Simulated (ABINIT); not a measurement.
BaF2 (Fm-3m): least direct gap against volume

The cell of BaF2 (Fm-3m) is scaled evenly and the response computed anew at each volume, on one mesh. The atoms keep their fractional positions.

Cell: a, b, c = 4.384, 4.384, 4.384 Å (primitive vectors), 3 atoms.

Method: ABINIT 10.8.3, LDA, independent particles, k-mesh 9×9×9, Lorentzian half width 0.04 eV.

Launch of the response step: `optic optic.abi`. The series took 4.6 min in all, its band step included, on 4 threads of Arm Neoverse V2 (shared host).

```tsv
V/V₀	V (Å³, primitive cell)	least direct gap (eV)
0.94	56.01	6.823
0.97	57.80	6.671
1.00	59.58	6.525
1.03	61.37	6.386
1.06	63.16	?
```

For small changes the quantity should be close to linear in ln V.

Working, on the rows shown:

| x = ln(V/V₀) | y = least direct gap |
| --- | --- |
| -0.0618754 | 6.823 |
| -0.0304592 | 6.671 |
| 0 | 6.525 |
| 0.0295588 | 6.386 |

Means: x̄ = -0.015694, ȳ = 6.6012. Σ(x − x̄)(y − ȳ) = -0.02221, Σ(x − x̄)² = 0.004645. Slope = -0.02221 / 0.004645 = -4.781; intercept = ȳ − slope · x̄ = 6.5262. The line misses the rows shown by at most 0.0012 eV.

**Question.** What does the fit predict for the withheld row, and how well does it do?

**Answer.** At x = 0.058269 the line gives y = 6.2476 eV. The run gave 6.253 eV, so the extrapolation is off by 0.0054 eV, 0.9 % of the range in the table.

Between the rows on either side of x = 0 the slope is (6.386 − 6.671) / (0.029559 − (-0.030459)) = -4.749. That is a volume deformation potential of -4.7 eV: the least direct gap on this mesh widens by 47 meV for each per cent of compression. LDA gaps are as a rule too small. Spin-orbit coupling is left out.

[Logs are printed without paths, hosts, clocks, repeated set-up lines and the standing remarks that a program may print on its own settings, such as how far it seeks lower states.]
